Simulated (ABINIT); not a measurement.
MgO2 (R-3m), treated twice.

```xyz
3
Lattice="1.6048 0.9265 3.4940 -1.6048 0.9265 3.4940 0.0000 -1.8530 3.4940" Properties=species:S:1:pos:R:3 pbc="T T T"
Mg    0.0000    0.0000    0.0000
O     0.0000    0.0000    4.4945
O     0.0000    0.0000    5.9874
```

The cell and positions are those that the Materials Project relaxed with its own functionals (PBE, PBE+U or r2SCAN), kept fixed.

The first (ABINIT, G0W0 on LDA, norm-conserving files, 4×4×4 mesh, 48 bands, screening to 130.6 eV, Godby-Needs plasmon pole) moved the gap on the mesh from 2.14 eV to 5.02 eV.

**Question.** What gap does the second give (ABINIT, evGW on LDA, norm-conserving files, 4×4×4 mesh, 48 bands, screening to 130.6 eV, Godby-Needs plasmon pole, carried to self-consistency)?

6.53 eV, that is +1.50 eV from the first. Updating W too weakens the screening and widens the gap further.

The 4×4×4 mesh is coarse for this cell, which bears on the long-range parts of exchange and screening.

In the updated screening the q = 0 part is built from Kohn-Sham bands under a rigid shift, the other q from the quasiparticle levels.

Wall times in the study that this comes from, which may hold more runs than are used here (ABINIT, LDA, MgO2, 3 atoms, cutoff 38 Ha), all on 8 MPI ranks of Intel Xeon Platinum 8375C at 2.90GHz (Ice Lake), shared host:

| run | k-mesh | bands | screening cutoff | frequencies | runs | wall time |
| --- | --- | --- | --- | --- | --- | --- |
| SCF | 8×8×8 | – | – | – | 1 | 37 s |
| states at fixed density | 4×4×4 | 52 | – | – | 1 | 14 s |
| screening | 4×4×4 | 48 | 4.8 Ha | plasmon pole | 1 | 30 s |
| G0W0 self-energy | 4×4×4 | 48 | 4.8 Ha | plasmon pole | 1 | 6.7 s |
| screening, one cycle | 4×4×4 | 48 | 4.8 Ha | plasmon pole | 8 | 6.2 to 20 s each |
| evGW self-energy, one cycle | 4×4×4 | 48 | 4.8 Ha | plasmon pole | 4 | 59 s to 1.8 min each |

Each time is that of one step. Some steps read the files of earlier runs, which need not all be listed here.

[Paths, hosts, dates, memory and timing lines, banners, echoed tables and standing remarks are left out of the program output.]

[Logs are printed without paths, hosts, clocks, repeated set-up lines and the standing remarks that a program may print on its own settings, such as how far it seeks lower states.]

[Runs of the session that timed out or met a known fault of the program may be left out.]

[Hosts, paths, dates, database ids (printed as entryN), source tags and the programs' standing remarks are cut or masked in the printed files.]

[G0W0 gaps are taken among the corrected bands and points alone; a level outside them can change the order at an edge.]

[Where the unnamed code stands beside ABINIT at settings called matched, ABINIT's density can come from a denser mesh and the files from another edition; pairs whose starting gaps differed by over 0.03 eV were left out, so agreement reads better than it is.]
